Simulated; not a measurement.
Records of electronic-structure calculations.

**AgO2 (model structure) sheet: optical absorption**

The cell holds 6 atoms: 2 Ag and 4 O. Cell: a = 3.065 Å, b = 4.624 Å, c = 19.420 Å, α = 90.0°, β = 90.0°, γ = 90.0°. All Cu replaced by Ag in a single layer of CuO2. Vacuum lies along c.

```
Ag O
1.0
     3.06490    0.00000    0.00000
     0.00000    4.62420    0.00000
     0.00000    0.00000   19.42000
Ag O
2 4
Cartesian
  0.0000 0.0000 10.6542
  1.5325 2.3121 8.7658
  0.0000 2.3121 10.1410
  0.0000 2.3121 7.5002
  1.5325 0.0000 9.2790
  1.5325 0.0000 11.9198
```

- method: DFT, PBE, plane-wave PAW, default files, scalar-relativistic, independent-particle optical response without local fields (and 2 further levels or steps)
- program: unnamed code
- settings of one run: response mesh 16×12×1, line width 0.1 eV, carrier damping 0.1 eV, cutoff 420 eV, Fermi-Dirac occupations, smearing width 0.1 eV, geometry relaxed
- cost: 3 runs, 2.6 min in all on 4 threads of Arm Neoverse V2, shared host (the runs of this entry)
- notes: Values taken over the cell’s volume include its vacuum. The program’s warnings: optics band completion and optics on partly filled bands. The Fermi-Dirac width of 0.1 eV acts as an electron temperature of 1200 K in the carriers’ term. The carriers’ damping of 0.1 eV is typed, not computed; it shapes the response at the lowest energies. The run has no spin polarisation; magnetic order or correlation, untested here, could change the spectrum.
- gap on the path: 0 eV
- strongest absorbance peak: 2.91 eV
- peak absorbance: 21.2 %

At this level (PBE, independent particles) the AgO2 sheet is metallic or nearly so and absorbs 17.6 % of green light at normal incidence (E ∥ x). In the base run the highest peak of the absorbance, the carriers’ rise at the lowest energies apart, is 21.2 % of normally incident light, at 2.91 eV (E ∥ x, up to 15 eV).

[Logs are printed without paths, hosts, clocks, repeated set-up lines and the standing remarks that a program may print on its own settings, such as how far it seeks lower states.]

[Hosts, paths, dates, database ids (printed as entryN), source tags and the programs' standing remarks are cut or masked in the printed files.]
